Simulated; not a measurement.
**Cu_C in C (Fd-3m), charge 0**

Aim: the structure, spin and electronic states of Cu_C in C (Fd-3m) with charge 0. The model is a cell of 128 host atoms with 1 C taken out and 1 Cu put in.

Program: an electronic-structure code. Level of theory: plane-wave PAW DFT, PBEsol; relaxation and single points of a defect supercell. Results are calculated unless marked as measured.

## (1) The structure

The cell holds 128 atoms: 127 C and 1 Cu. Cell: a = 10.052 Å, b = 10.052 Å, c = 10.052 Å, α = 60.0°, β = 60.0°, γ = 60.0°. It derives from C (space group Fd-3m). Nearest the centre at fractional (0.500, 0.500, 0.500): Cu85 at 0.00 Å, C86 at 1.54 Å, C54 at 1.54 Å, C78 at 1.54 Å, C84 at 1.54 Å, C53 at 2.51 Å, C55 at 2.51 Å, C83 at 2.51 Å.

Known beforehand: the electronic dielectric constant, 5.87, and the static one, 5.87, from a response run on this crystal (DFPT, PBEsol) at that run's own cell.

The cell's shortest repeat is 10.1 Å.

The total moment is held at 1 μB.

## (2) Geometry, PBEsol

Each atom starts 0.05 Å or so off its site in a random direction: a symmetric start keeps its symmetry, and would miss off-centre moves and Jahn–Teller distortions. Forces are taken at one point at (¼, ¼, ¼). The electron count is odd, so at least one spin is unpaired; this run locks the moment at 1 μB.

q0_M1.relax/input.yaml

```yaml
crystal:
  lattice:
    - [0.0, 1.77688093, 1.77688093]
    - [1.77688093, 0.0, 1.77688093]
    - [1.77688093, 1.77688093, 0.0]
  atoms:
    - { symbol: C, position: [0.0, 0.0, 0.0] }
    - { symbol: C, position: [0.25, 0.25, 0.25] }
  supercell: [4, 4, 4]
  defects: [{ substitution: { at: 84, symbol: Cu } }]
basis:
  ecutwfc: 420
  xc_grid: 2
hamiltonian:
  xc: pbesol
  pseudopotentials: { kind: paw, paw: { folder: soft_1 }, xc_functional: pbe }
kpoints:
  mp_grid: { grid: [1, 1, 1], shift: [0.25, 0.25, 0.25] }
magnetization:
  spin_polarized: true
  initial_magnetization: 1
  spin_locking: { lock_magnetization: hard }
scf:
  occupations: { method: fixed }
  max_iter: 80
output:
  forces: true
  charged_corrections: { epsilon: 5.87, static_epsilon: 5.87 }
relax:
  f_tol: 0.02
  max_steps: 80
  random_displacement: { amplitude: 0.05, seed: 9249 }
checkpoint:
  write: "../q0_M1.relax.run"
  compress: false
  write_wavefunctions: true
  write_every: 100000
```

Run with:

```
$ dft run input.yaml --threads 4 --pin off --max-ram 15073MiB --backend cpu --events-out ev --progress --plain --runs-dir out
```

Numbers of over 12 decimals in the logs are rounded to 6 here.

The program printed:

```text
[... repeated set-up lines and file paths are left out, and long positions are rounded to six places ...]
Engine: dft, aarch64-unknown-linux-gnu
Pseudopotentials: kind: paw
Pseudopotential: C, paw, valence charge 4, recommended cutoff 420 eV (normal), soft_1/C.paw
Pseudopotential: Cu, paw, valence charge 19, recommended cutoff 420 eV (normal), soft_1/Cu.paw
Functional definition: PBEsol
  exchange = pbesol_x
  correlation = pbesol_c
Crystal: 128 atoms, lattice volume = 718.100 Å³
Basis set: ecut = 420 eV, 14163 PW (Γ), exchange–correlation on 144×144×144 points (8 copies of the dense FFT grid, shifted against one another)
Bands: 392, of which v1, the nominal top of the filled ones, is band 264 counted from 1 (263 counted from 0)
Symmetry: 1 space group operations
k-points: 1
Non-local potential: C, projectors of the file, l = 0: 2, l = 1: 2, l = 2: 1
Non-local potential: Cu, projectors of the file, l = 0: 3, l = 1: 2, l = 2: 3, l = 3: 1
PAW form: soft (Blöchl's): semilocal exchange-correlation on the pseudo side does not see the compensation charge
PAW frozen core: C, regenerated for the run's functional, and the local potential with it (the file was generated under x = pbe(κ = 0.804, μ = 0.219515), c = pbe(β = 0.066725))
PAW frozen core: Cu, regenerated for the run's functional, and the local potential with it (the file was generated under x = pbe(κ = 0.804, μ = 0.219515), c = pbe(β = 0.066725))
PAW one-centre angular grid: C, 110 points (default); XC on 64 Gauss nodes
PAW one-centre angular grid: Cu, 590 points (default); XC on 64 Gauss nodes
Initial density: superposition of atomic densities (chi_scale 0.1, normalization cell, long waves kept (reshape's long-wave potential 0.34 eV rms))
Starting moments: Σ|m| = 1 μB on 128 of 128 sites
Initial wavefunctions: pseudopotential atomic-orbital guess
Functional: x = pbesol(κ = 0.804, μ = 0.123457), c = pbesol(β = 0.046)
SCF iter   1: F=—  HF=-37931.813118 eV  |F-HF|=—  |Δ(HF+E_count)|=         —  Δρ=7.13e-2 (↑7.13e-2 ↓7.03e-2)  dr2=1.17e2  dr2_m=7.09e-2  M=1.000 μB ∫|m|=1.002 μB  β_m=0.30  ethr=3.10e-3  ⟨swp⟩=5.0  Hψ=2640  notcnv=0  defer=244
preconditioner: auto → Resta (q_TF=auto, 2.591 Å⁻¹)  ε∞=4.4  [insulator: Δε(μ)=0.122 eV  Ē_g=17.178 eV  n_scr=180 (ndim 8)  ℏωp=31.6 eV  f_vac=0.000  ε∞_Penn≈4.4]
spin=Collinear: Resta preconditioning applied to the charge; magnetization (m = ρ↑ − ρ↓) channel mixes plain (no charge-response kernel on spin).
SCF iter   2: F=—  HF=-37911.864736 eV  |F-HF|=—  |Δ(HF+E_count)|=    1.99e1  Δρ=5.22e-2 (↑5.14e-2 ↓5.22e-2)  dr2=5.58e1  dr2_m=1.22e-1  M=1.000 μB ∫|m|=1.039 μB  β_m=0.63  ethr=3.10e-3  ⟨swp⟩=4.0  Hψ=1332  notcnv=0  defer=247
SCF iter   3: F=—  HF=-37899.970882 eV  |F-HF|=—  |Δ(HF+E_count)|=    1.19e1  Δρ=4.15e-2 (↑3.31e-2 ↓4.15e-2)  dr2=3.66e1  dr2_m=1.76e-1  M=1.000 μB ∫|m|=1.074 μB  β_m=0.50  ethr=3.10e-3  ⟨swp⟩=4.5  Hψ=2145  notcnv=0  defer=253
SCF iter   4: F=—  HF=-37891.615714 eV  |F-HF|=—  |Δ(HF+E_count)|=    8.36e0  Δρ=1.07e-2 (↑8.70e-3 ↓1.07e-2)  dr2=2.61e0  dr2_m=4.50e-2  M=1.000 μB ∫|m|=1.178 μB  β_m=0.47  ethr=3.10e-3  ⟨swp⟩=5.0  Hψ=1351  notcnv=0  defer=248
SCF iter   5: F=—  HF=-37891.137940 eV  |F-HF|=—  |Δ(HF+E_count)|=   4.78e-1  Δρ=6.93e-3 (↑5.96e-3 ↓6.93e-3)  dr2=8.62e-1  dr2_m=4.78e-2  M=1.000 μB ∫|m|=1.594 μB  β_m=0.72  ethr=4.95e-4  ⟨swp⟩=3.0  Hψ=1334  notcnv=0  defer=253
SCF iter   6: F=—  HF=-37891.364697 eV  |F-HF|=—  |Δ(HF+E_count)|=   2.27e-1  Δρ=6.27e-3 (↑6.24e-3 ↓6.27e-3)  dr2=1.40e0  dr2_m=4.65e-3  M=1.000 μB ∫|m|=1.747 μB  β_m=0.64  ethr=1.64e-4  ⟨swp⟩=3.0  Hψ=1077  notcnv=0  defer=253
SCF iter   7: F=—  HF=-37891.206984 eV  |F-HF|=—  |Δ(HF+E_count)|=   1.58e-1  Δρ=2.46e-3 (↑1.52e-3 ↓2.46e-3)  dr2=3.41e-2  dr2_m=1.82e-2  M=1.000 μB ∫|m|=2.026 μB  β_m=0.69  ethr=1.64e-4  ⟨swp⟩=2.5  Hψ=698  notcnv=0  defer=253
SCF iter   8: F=—  HF=-37891.227063 eV  |F-HF|=—  |Δ(HF+E_count)|=   2.01e-2  Δρ=1.49e-3 (↑9.70e-4 ↓1.49e-3)  dr2=9.00e-3  dr2_m=8.81e-3  M=1.000 μB ∫|m|=2.101 μB  β_m=0.84  ethr=6.47e-6  ⟨swp⟩=3.0  Hψ=1077  notcnv=0  defer=253
SCF iter   9: F=—  HF=-37891.238316 eV  |F-HF|=—  |Δ(HF+E_count)|=   1.13e-2  Δρ=8.75e-4 (↑8.12e-4 ↓8.75e-4)  dr2=3.75e-3  dr2_m=3.88e-3  M=1.000 μB ∫|m|=2.161 μB  β_m=0.92  ethr=1.71e-6  ⟨swp⟩=2.5  Hψ=1205  notcnv=0  defer=253
SCF iter  10: F=—  HF=-37891.245396 eV  |F-HF|=—  |Δ(HF+E_count)|=   7.08e-3  Δρ=5.16e-4 (↑3.57e-4 ↓5.16e-4)  dr2=2.09e-3  dr2_m=6.17e-4  M=1.000 μB ∫|m|=2.222 μB  β_m=0.95  ethr=7.12e-7  ⟨swp⟩=3.0  Hψ=1113  notcnv=0  defer=253
SCF iter  11: F=—  HF=-37891.245936 eV  |F-HF|=—  |Δ(HF+E_count)|=   5.40e-4  Δρ=2.10e-4 (↑2.10e-4 ↓1.83e-4)  dr2=5.81e-4  dr2_m=8.45e-5  M=1.000 μB ∫|m|=2.245 μB  β_m=0.83  ethr=3.97e-7  ⟨swp⟩=3.0  Hψ=1090  notcnv=0  defer=253
SCF iter  12: F=—  HF=-37891.245957 eV  |F-HF|=—  |Δ(HF+E_count)|=   2.07e-5  Δρ=7.03e-5 (↑6.87e-5 ↓7.03e-5)  dr2=1.05e-4  dr2_m=4.43e-6  M=1.000 μB ∫|m|=2.241 μB  β_m=0.80  ethr=1.10e-7  ⟨swp⟩=2.5  Hψ=1198  notcnv=0  defer=253
SCF iter  13: F=—  HF=-37891.245951 eV  |F-HF|=—  |Δ(HF+E_count)|=   5.47e-6  Δρ=3.71e-5 (↑2.66e-5 ↓3.71e-5)  dr2=3.29e-5  dr2_m=1.51e-6  M=1.000 μB ∫|m|=2.240 μB  β_m=0.84  ethr=1.98e-8  ⟨swp⟩=2.0  Hψ=1069  notcnv=0  defer=253
SCF iter  14: F=—  HF=-37891.245945 eV  |F-HF|=—  |Δ(HF+E_count)|=   6.20e-6  Δρ=2.76e-5 (↑2.76e-5 ↓1.69e-5)  dr2=8.05e-6  dr2_m=1.31e-6  M=1.000 μB ∫|m|=2.241 μB  β_m=0.74  ethr=1.90e-9  ⟨swp⟩=2.0  Hψ=2022  notcnv=0
SCF iter  15: F=—  HF=-37891.245946 eV  |F-HF|=—  |Δ(HF+E_count)|=   7.87e-7  Δρ=1.36e-5 (↑1.19e-5 ↓1.36e-5)  dr2=2.34e-6  dr2_m=2.71e-7  M=1.000 μB ∫|m|=2.240 μB  β_m=0.86  ethr=1.53e-9  ⟨swp⟩=4.0  Hψ=1849  notcnv=0
SCF iter  16: F=-37891.245946 eV  HF=-37891.245946 eV  |F-HF|=5.73e-7  |Δ(HF+E_count)|=   3.22e-7  Δρ=6.66e-6 (↑4.92e-6 ↓6.66e-6)  dr2=5.74e-7  dr2_m=6.82e-8  M=1.000 μB ∫|m|=2.240 μB  ethr=4.45e-10  ⟨swp⟩=3.5  Hψ=1706  notcnv=0
SCF 1 converged in 16 iterations: F = -37891.245946 eV  dr2 = 5.74e-7
  greatest PAW one-centre occupation: 0.999 electrons in one spin orbital (limit 2), on the Cu atom at site 84 (counted from 0), in its partial waves of l = 0
relax step   1: F+E_penalty+E_count = -37891.24594560 eV  Δ(F+E_penalty+E_count) = +0.000e0 eV  max|allowed force component| = 8.409e0 eV/Å  Δτ_max = 0.0000 Å  (16 SCF iters, dr2 threshold 1.00e-5 eV, accepted)
[... the SCF cycles and remarks between the steps are left out from here to the last step ...]
relax step   2: F+E_penalty+E_count = -37900.04741699 eV  Δ(F+E_penalty+E_count) = -8.801e0 eV  max|allowed force component| = 4.282e0 eV/Å  Δτ_max = 0.1048 Å  (8 SCF iters, dr2 threshold 1.00e-4 eV, accepted)
relax step   3: F+E_penalty+E_count = -37902.18686381 eV  Δ(F+E_penalty+E_count) = -2.139e0 eV  max|allowed force component| = 1.958e0 eV/Å  Δτ_max = 0.2000 Å  (10 SCF iters, dr2 threshold 1.00e-4 eV, accepted)
relax step   4: F+E_penalty+E_count = -37902.29068247 eV  Δ(F+E_penalty+E_count) = -1.038e-1 eV  max|allowed force component| = 1.488e0 eV/Å  Δτ_max = 0.1655 Å  (13 SCF iters, dr2 threshold 1.00e-4 eV, accepted)
relax step   5: F+E_penalty+E_count = -37901.55767854 eV  Δ(F+E_penalty+E_count) = +7.330e-1 eV  max|allowed force component| = 3.158e0 eV/Å  Δτ_max = 0.2000 Å  (9 SCF iters, dr2 threshold 1.00e-4 eV, rejected (line search))
relax step   6: F+E_penalty+E_count = -37902.41826433 eV  Δ(F+E_penalty+E_count) = -1.276e-1 eV  max|allowed force component| = 2.859e-1 eV/Å  Δτ_max = 0.0663 Å  (15 SCF iters, accepted)
relax step   7: F+E_penalty+E_count = -37902.20643250 eV  Δ(F+E_penalty+E_count) = +2.118e-1 eV  max|allowed force component| = 1.620e0 eV/Å  Δτ_max = 0.1000 Å  (10 SCF iters, dr2 threshold 5.11e-6 eV, rejected (line search))
relax step   8: F+E_penalty+E_count = -37902.42955725 eV  Δ(F+E_penalty+E_count) = -1.129e-2 eV  max|allowed force component| = 5.618e-2 eV/Å  Δτ_max = 0.0145 Å  (14 SCF iters, accepted)
relax step   9: F+E_penalty+E_count = -37902.42982966 eV  Δ(F+E_penalty+E_count) = -2.724e-4 eV  max|allowed force component| = 5.560e-2 eV/Å  Δτ_max = 0.0034 Å  (10 SCF iters, accepted)
SCF iter   1: F=—  HF=-37902.430652 eV  |F-HF|=—  |Δ(HF+E_count)|=         —  Δρ=6.91e-5 (↑5.58e-5 ↓6.91e-5)  dr2=5.35e-5  dr2_m=3.83e-6  M=1.000 μB ∫|m|=1.203 μB  β_m=0.30  ethr=1.47e-7  ⟨swp⟩=5.0  Hψ=1471  notcnv=0  defer=244
SCF iter   2: F=—  HF=-37902.429944 eV  |F-HF|=—  |Δ(HF+E_count)|=   7.08e-4  Δρ=4.72e-5 (↑3.80e-5 ↓4.72e-5)  dr2=2.07e-5  dr2_m=1.89e-6  M=1.000 μB ∫|m|=1.204 μB  β_m=0.56  ethr=1.01e-8  ⟨swp⟩=2.0  Hψ=902  notcnv=0  defer=242
SCF iter   3: F=—  HF=-37902.429941 eV  |F-HF|=—  |Δ(HF+E_count)|=   3.89e-6  Δρ=1.37e-5 (↑1.05e-5 ↓1.37e-5)  dr2=2.42e-6  dr2_m=1.96e-7  M=1.000 μB ∫|m|=1.204 μB  β_m=0.54  ethr=3.93e-9  ⟨swp⟩=2.0  Hψ=1069  notcnv=0  defer=242
SCF iter   4: F=—  HF=-37902.429941 eV  |F-HF|=—  |Δ(HF+E_count)|=   2.45e-8  Δρ=1.00e-5 (↑9.08e-6 ↓1.00e-5)  dr2=1.33e-6  dr2_m=1.38e-7  M=1.000 μB ∫|m|=1.205 μB  β_m=0.48  ethr=4.59e-10  ⟨swp⟩=3.0  Hψ=1161  notcnv=0  defer=242
SCF iter   5: F=—  HF=-37902.429940 eV  |F-HF|=—  |Δ(HF+E_count)|=   1.01e-7  Δρ=5.02e-6 (↑5.02e-6 ↓3.14e-6)  dr2=1.29e-7  dr2_m=9.21e-8  M=1.000 μB ∫|m|=1.205 μB  β_m=0.64  ethr=2.52e-10  ⟨swp⟩=2.0  Hψ=1069  notcnv=0  defer=242
iter 6 did not close the SCF: its close was put off for a magnetic moment that had not settled (scf_convergence_deferred on its scf_iter line)
SCF iter   6: F=-37902.429940 eV  HF=-37902.429941 eV  |F-HF|=3.85e-8  |Δ(HF+E_count)|=   1.30e-7  Δρ=4.13e-6 (↑2.15e-6 ↓4.13e-6)  dr2=8.65e-8  dr2_m=5.30e-8  M=1.000 μB ∫|m|=1.205 μB  β_m=0.75  ethr=1.90e-11  ⟨swp⟩=4.0  Hψ=1898  notcnv=0
SCF iter   7: F=—  HF=-37902.429941 eV  |F-HF|=—  |Δ(HF+E_count)|=   1.36e-7  Δρ=3.61e-6 (↑3.61e-6 ↓1.07e-6)  dr2=1.44e-7  dr2_m=2.65e-8  M=1.000 μB ∫|m|=1.206 μB  β_m=0.70  ethr=1.64e-11  ⟨swp⟩=3.0  Hψ=1124  notcnv=0  defer=242
iter 8 did not close the SCF: its close was put off for a magnetic moment that had not settled (scf_convergence_deferred on its scf_iter line)
SCF iter   8: F=-37902.429941 eV  HF=-37902.429941 eV  |F-HF|=3.65e-9  |Δ(HF+E_count)|=   5.77e-8  Δρ=1.08e-6 (↑1.08e-6 ↓1.08e-6)  dr2=1.22e-8  dr2_m=4.96e-9  M=1.000 μB ∫|m|=1.206 μB  β_m=0.77  ethr=1.64e-11  ⟨swp⟩=1.5  Hψ=1969  notcnv=0
SCF iter   9: F=-37902.429941 eV  HF=-37902.429941 eV  |F-HF|=2.40e-10  |Δ(HF+E_count)|=   1.44e-8  Δρ=3.63e-7 (↑3.63e-7 ↓2.94e-7)  dr2=1.22e-9  dr2_m=3.72e-10  M=1.000 μB ∫|m|=1.207 μB  ethr=2.32e-12  ⟨swp⟩=1.0  Hψ=1967  notcnv=0
SCF 10 converged in 9 iterations: F = -37902.429941 eV  dr2 = 1.22e-9
relax step  10: F+E_penalty+E_count = -37902.42994074 eV  Δ(F+E_penalty+E_count) = -1.111e-4 eV  max|allowed force component| = 9.802e-3 eV/Å  Δτ_max = 0.0019 Å  (9 SCF iters, accepted)
NSCF: frozen V_eff on 1 k-points
the band table was solved once a step of the walk had ended and its energy, with any forces and stress, was formed, with the checks that follow a solve (3489 applications of the Hamiltonian). They found nothing against the state; [...]
SCF converged after 9 iterations
Stability checked in part: among states of this total moment the steps that led to this state did not find it unstable. No probe was made; neither looks for a lower state of another moment (fixed_total_moment; see scf.lower_state_search)
Magnetization: 1.0000 μB (264.0000 up, 263.0000 down)
Absolute magnetization: 1.2196 μB (∫|ρ↑−ρ↓|, with the PAW one-centre terms)
Spin contamination: 0.0136 ħ² per cell (⟨S²⟩ above its minimum at these occupations)
Per-site moments (μB) at R_I (Å): [(-3.497585298766662e-5, 0.634348), (0.000346533, 0.634192), (-8.77701838586898e-5, 0.634124), [... 125 left out ...]
Free energy (F): -37902.429941 eV
Harris-Foulkes:  -37902.429941 eV  (|F-HF|=2.40e-10)
Internal energy: -37902.429941 eV  (E = F + TS)
E sigma→0 (E₀):  -37902.429941 eV
Fermi energy:    14.992210 (↑ 14.992210, ↓ 14.912151) eV
--- Per-component energies (eV) ---
  E_band       = 1920.462355
  E_kinetic    = 11742.028694
  E_local      = -13396.770393  (includes V_loc(G=0)·N_el)
  E_nonlocal   = 3806.655636
  E_hartree    = 4533.921956
  E_xc         = -6106.886949
  E_vxc        = -7570.571870  (∫ρ·V_xc dr)
  E_paw        = -13980.275038  (= ΣΔE_a)
  E_vpaw       = -1728.725594  (= ΣTr[D̂ρ^β])
  E_aug_tail   = 0.003544  (compensation charges beyond the density's cutoff)
  E_ewald      = -24503.993355
  E_core_change = 2.885964  (= ΣΔE_core)
  E_smearing   = -0.000000  (= −TS)
  E_closure    = 0.000000  (closes the sum)
  Σ components = -37902.429941   (vs F -37902.429941, Δ=0.00e0)
--- Forces (eV/Å), atoms counted from 1 ---
  atom   1  C      0.00046565     0.00046778     0.00043891
  atom   2  C      0.00001625     0.00019314     0.00001385
  [... 50 atoms left out ...]
  atom  53  C      0.00019417     0.00190787     0.00191483
  atom  54  C      0.00053606     0.00980208     0.00428293
  atom  55  C      0.00025136    -0.00183321     0.00122518
  [... 5 atoms left out ...]
  atom  61  C     -0.00021971     0.00130038    -0.00042769
  [... 16 atoms left out ...]
  atom  78  C      0.00398829     0.00117223    -0.00703047
  atom  79  C     -0.00028310    -0.00074787     0.00057533
  [... 4 atoms left out ...]
  atom  84  C      0.00276871    -0.00586336     0.00224888
  atom  85  Cu    -0.00886616    -0.00294775     0.00027209
  atom  86  C      0.00398285    -0.00333645    -0.00406849
  atom  87  C      0.00102341    -0.00068331     0.00079513
  [... 41 atoms left out ...]
  max |Σ_I F_I| component: 7.44e-6 eV/Å
--- Band table (eV) ---
  k-point 0 ↑: bands = ["-99.5064", "-57.1613", "-57.0498", "-56.9070", [... 384 left out ...] "24.6340", "24.6451", "24.6699", "24.7016"]
  k-point 0 ↓: bands = ["-99.2930", "-56.9632", "-56.8743", "-56.6551", [... 384 left out ...] "24.6447", "24.6512", "24.6771", "24.7151"]
--- Relaxed structure (10 steps of the walk, 8 accepted, 0 SCFs on fresh bases) ---
  F+E_penalty+E_count = -37902.42994074 eV   max|allowed force component| = 9.802e-3 eV/Å
  atoms:
    - { symbol: C, position: [-5.2275669088272414e-5, 0.000145, -0.000336] }
    - { symbol: C, position: [0.062116, 0.062881, 0.062399] }
    [... 50 atoms left out ...]
    - { symbol: C, position: [0.240962, 0.500552, 0.500062] }
    - { symbol: C, position: [0.280213, 0.568356, 0.567833] }
    - { symbol: C, position: [0.247262, 0.499139, 0.750150] }
    [... 5 atoms left out ...]
    - { symbol: C, position: [0.247247, 0.750647, 0.498654] }
    [... 16 atoms left out ...]
    - { symbol: C, position: [0.568417, 0.288643, 0.573280] }
    - { symbol: C, position: [0.500168, 0.246246, 0.753375] }
    [... 4 atoms left out ...]
    - { symbol: C, position: [0.568389, 0.573760, 0.288196] }
    - { symbol: Cu, position: [0.491275, 0.509316, 0.508881] }
    - { symbol: C, position: [0.581882, 0.569641, 0.569160] }
    - { symbol: C, position: [0.503750, 0.500076, 0.750823] }
    [... 41 atoms left out ...]
```

It took 8.7 min on 4 threads of Arm Neoverse V1, shared host; peak memory 3.4 GiB.

Relaxation path:

```tsv
step	energy less that of the first step (eV)	largest force component (eV/Å)
1	0.0000	8.4090
2	-8.8015	4.2822
3	-10.9409	1.9583
4	-11.0447	1.4885
5	-10.3117	3.1578
6	-11.1723	0.2859
7	-10.9605	1.6196
8	-11.1836	0.0562
9	-11.1839	0.0556
10	-11.1840	0.0098
```

Relaxation steps 5, 7 were tried and not accepted.

The atoms that moved most (Å, from the sites as typed, ahead of the random displacement, the mean shift of all atoms taken out):

```tsv
atom	dx	dy	dz	length
C86	0.097	0.187	0.187	0.282
C54	0.078	-0.189	-0.189	0.279
C78	-0.094	0.121	-0.129	0.200
C84	-0.094	-0.129	0.121	0.200
Cu85	0.128	0.003	0.003	0.128
C53	0.003	-0.062	-0.062	0.087
C117	0.014	0.060	0.060	0.085
C22	-0.006	-0.037	-0.037	0.053
```

The largest force component ends at 0.0098 eV/Å, within the tolerance of 0.02 eV/Å. The energy fell by 11.18 eV, counted from the randomly displaced start.

Neighbours of Cu85 at the end:

```tsv
atom	distance (Å)
C86	1.742
C54	1.743
C78	1.813
C84	1.813
C55	2.442
C61	2.442
C87	2.451
C93	2.451
```

(Part 1 of 2 ends here.)

[Logs are printed without paths, hosts, clocks, repeated set-up lines and the standing remarks that a program may print on its own settings, such as how far it seeks lower states.]

[Hosts, paths, dates, database ids (printed as entryN), source tags and the programs' standing remarks are cut or masked in the printed files.]

[A defect's name tells the site on which it was built; relaxed atoms can leave that site.]

[For some hosts the program warned that the k-mesh of the response run may be too coarse for force constants and the static dielectric constant; such warnings are not shown here.]
